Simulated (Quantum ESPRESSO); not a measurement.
# Collinear magnetic orders of LaCo2P2 with Quantum ESPRESSO, part 2 of 2

A self-consistent run ends on one state, which hangs on the start. Several orders of LaCo2P2 are started in Quantum ESPRESSO and their energies compared.

Quantum ESPRESSO 7.5; LDA; plane waves with GBRV 1.5 LDA potentials, no spin-orbit coupling.

So far, absolute magnetization (μB): step 2 (start 1: ferro ++) 0.78.

## 4. Run 3 (antiferro q=(0,0,1/2) +−−+)

This order needs a doubled cell of 10 atoms. The wavevector q is in fractions of the reciprocal vectors of the crystal's primitive cell, as the cells of these inputs are built from it; moments change sign between cells as cos(2π q·R).

File pw.in:

```
&CONTROL
  calculation = 'scf'
  prefix = 'pwscf'
  outdir = './tmp'
  pseudo_dir = './pseudo'
  disk_io = 'nowf'
/
&SYSTEM
  ibrav = 0
  nat = 10
  ntyp = 4
  ecutwfc = 40
  ecutrho = 280
  nbnd = 70
  occupations = 'smearing'
  smearing = 'fd'
  degauss = 0.00734986
  nspin = 2
  starting_magnetization(1) = 0
  starting_magnetization(2) = 0.1176
  starting_magnetization(3) = -0.1176
  starting_magnetization(4) = 0
/
&ELECTRONS
  conv_thr = 2d-08
  electron_maxstep = 150
  mixing_beta = 0.3
/
ATOMIC_SPECIES
La    138.9055 la_lda_v1.uspp.F.UPF
Co1    58.9332 co_lda_v1.2.uspp.F.UPF
Co2    58.9332 co_lda_v1.2.uspp.F.UPF
P      30.9738 p_lda_v1.5.uspp.F.UPF
CELL_PARAMETERS angstrom
  -1.9001893235    1.9001893235    5.5070500327
   1.9001893235   -1.9001893235    5.5070500327
   3.8003786470    3.8003786470  -11.0141000654
ATOMIC_POSITIONS crystal
La      0.0000000000    0.0000000000    0.0000000000
La      0.0000000000    0.0000000000    0.5000000000
Co1     0.7500000000    0.2500000000    0.2500000000
Co2     0.7500000000    0.2500000000    0.7500000000
Co2     0.2500000000    0.7500000000    0.2500000000
Co1     0.2500000000    0.7500000000    0.7500000000
P       0.3503490900    0.3503490900    0.0000000000
P       0.3503490900    0.3503490900    0.5000000000
P       0.6496509100    0.6496509100    0.0000000000
P       0.6496509100    0.6496509100    0.5000000000
K_POINTS automatic
10 10 5 0 0 0
```

Command:

```sh
> OMP_NUM_THREADS=1 mpirun -n 4 pw.x -nk 4 -in pw.in > pw.out
```

The log of the run:

```text
     [... lines left out ...]
Program PWSCF v.7.5 starts
     [... lines left out ...]
     number of atoms/cell      =           10
     [... lines left out ...]
     number of electrons       =       110.00
     number of Kohn-Sham states=           70
     kinetic-energy cutoff     =      40.0000  Ry
     charge density cutoff     =     280.0000  Ry
     scf convergence threshold =      2.0E-08
     [... lines left out ...]
      8 Sym. Ops., with inversion, found ( 4 have fractional translation)
     [... lines left out ...]
     number of k points=    93  Fermi-Dirac smearing, width (Ry)=  0.0073
     [... lines left out ...]
     iteration # 34     ecut=    40.00 Ry     beta= 0.30
     [... lines left out ...]
     Magnetic moment per site  (integrated on atomic sphere of radius R)
     atom   1 (R=0.212)  charge=  8.3901  magn=  0.0000
     atom   2 (R=0.212)  charge=  8.3901  magn=  0.0000
     atom   3 (R=0.148)  charge= 15.0617  magn= -0.0010
     atom   4 (R=0.148)  charge= 15.0617  magn=  0.0014
     atom   5 (R=0.148)  charge= 15.0617  magn=  0.0014
     atom   6 (R=0.148)  charge= 15.0617  magn= -0.0010
     atom   7 (R=0.148)  charge=  2.4875  magn=  0.0000
     atom   8 (R=0.148)  charge=  2.4875  magn=  0.0000
     atom   9 (R=0.148)  charge=  2.4875  magn=  0.0000
     atom  10 (R=0.148)  charge=  2.4875  magn=  0.0000
     [... lines left out ...]
     the Fermi energy is    14.1429 ev
!    total energy              =   -1460.84272283 Ry
     estimated scf accuracy    <          9.3E-09 Ry
     smearing contrib. (-TS)   =      -0.02527886 Ry
     [... lines left out ...]
     total magnetization       =     0.00 Bohr mag/cell
     absolute magnetization    =     0.01 Bohr mag/cell
     convergence has been achieved in  34 iterations
```

Wall time 27 min (4 MPI ranks of Intel Xeon Platinum 8559C (Emerald Rapids), shared host); peak memory 2.3 GiB; 1.8 h of CPU time.

Spin moment in the atom's sphere by atom:

```
atom  spin moment in the atom's sphere (μB)
 La1                                 0.0000
 La2                                 0.0000
 Co3                                -0.0010
 Co4                                 0.0014
 Co5                                 0.0014
 Co6                                -0.0010
  P7                                 0.0000
  P8                                 0.0000
  P9                                 0.0000
 P10                                 0.0000
```

Read from the output:

| Property | Result |
| --- | --- |
| smearing term TS | 0.3439 eV |
| magnetization | 0 μB |
| absolute magnetization | 0.005 μB |
| final state | non-magnetic |

## 5. Start 4: no spin polarisation

File pw.in:

```
&CONTROL
  calculation = 'scf'
  prefix = 'pwscf'
  outdir = './tmp'
  pseudo_dir = './pseudo'
  disk_io = 'nowf'
/
&SYSTEM
  ibrav = 0
  nat = 5
  ntyp = 3
  ecutwfc = 40
  ecutrho = 280
  nbnd = 37
  occupations = 'smearing'
  smearing = 'fd'
  degauss = 0.00734986
/
&ELECTRONS
  conv_thr = 1d-08
  electron_maxstep = 150
  mixing_beta = 0.3
/
ATOMIC_SPECIES
La    138.9055 la_lda_v1.uspp.F.UPF
Co     58.9332 co_lda_v1.2.uspp.F.UPF
P      30.9738 p_lda_v1.5.uspp.F.UPF
CELL_PARAMETERS angstrom
  -1.9001893235    1.9001893235    5.5070500327
   1.9001893235   -1.9001893235    5.5070500327
   1.9001893235    1.9001893235   -5.5070500327
ATOMIC_POSITIONS crystal
La      0.0000000000    0.0000000000    0.0000000000
Co      0.7500000000    0.2500000000    0.5000000000
Co      0.2500000000    0.7500000000    0.5000000000
P       0.3503490900    0.3503490900    0.0000000000
P       0.6496509100    0.6496509100    0.0000000000
K_POINTS automatic
10 10 10 0 0 0
```

The log of the run:

```text
     [... lines left out ...]
Program PWSCF v.7.5 starts
     [... lines left out ...]
     number of atoms/cell      =            5
     [... lines left out ...]
     number of electrons       =        55.00
     number of Kohn-Sham states=           37
     kinetic-energy cutoff     =      40.0000  Ry
     charge density cutoff     =     280.0000  Ry
     scf convergence threshold =      1.0E-08
     [... lines left out ...]
     16 Sym. Ops., with inversion, found
     [... lines left out ...]
     number of k points=   102  Fermi-Dirac smearing, width (Ry)=  0.0073
     [... lines left out ...]
     iteration # 20     ecut=    40.00 Ry     beta= 0.30
     [... lines left out ...]
     the Fermi energy is    14.1429 ev
!    total energy              =    -730.42136142 Ry
     estimated scf accuracy    <          2.7E-09 Ry
     smearing contrib. (-TS)   =      -0.01263952 Ry
     [... lines left out ...]
     convergence has been achieved in  20 iterations
```

Run time: 1.9 min. Hardware: 4 MPI ranks; peak memory 0.95 GiB.

This step gave:

- smearing term TS: 0.1720 eV
- final state: non-magnetic (no spin polarisation)

## 6. Energies of the orders

An order is kept where moments of 0.15 μB or more survive with the typed signs; meshes match where a doubled cell samples the same k points as the first cell.

Orders:

```
                     start    final state  typed order kept  energy over the lowest (meV a seeded atom)  largest site moment (μB)  net moment (μB a cell of the first run)  mesh matched  CPU time (s)
                  ferro ++  ferromagnetic               yes                                           0                    0.3432                                   0.7262           yes          1064
              antiferro +-   non-magnetic                no                                       2.005                         0                                        0           yes          1144
antiferro q=(0,0,1/2) +--+   non-magnetic                no                                       2.005                  0.001412                                        0           yes          6446
      no spin polarisation   non-magnetic                 -                                       2.005                         0                                        0           yes         445.1
```

## 7. Outcome

```
lowest state found    : ferromagnetic (from ferro ++)
largest site moment   : 0.343 μB
state without moments : 2.00 meV a seeded atom higher
```

**Reading.** At this level spin polarisation gains little. 2 starts lost their moments. Only these 4 starts were compared; other wavevectors, canted and longer-period orders were not. A computed site moment is spin alone and hangs on the region that is counted: the program's spheres do not touch and miss the tail of the moment. Measured moments hold any orbital part as well, and belong to the order of the sample, which need not be the order of this run. Energies are free energies at an electronic temperature of 1160 K, which lowers moments and differences where the moments are itinerant.

Computed beside measured:

| quantity | measured | in the sphere |
| --- | --- | --- |
| moment (Co) (μB) | 0.44 | 0.34 (-22.0 %) |

Measured values from arxiv:2107.02560 (2021).

How well it matches: The moment is off by -22.0 %. No cell relaxation is part of this session.

[Logs and program files are shortened in this print: banners, set-up blocks, solver, clock and traceback lines can be left out without a mark of their own.]

[Logs are printed without paths, hosts, clocks, repeated set-up lines and the standing remarks that a program may print on its own settings, such as how far it seeks lower states.]

[Hosts, paths, dates, database ids (printed as entryN), source tags and the programs' standing remarks are cut or masked in the printed files.]

[Where a cell is said to come from a database of computed structures, the database is the Materials Project.]
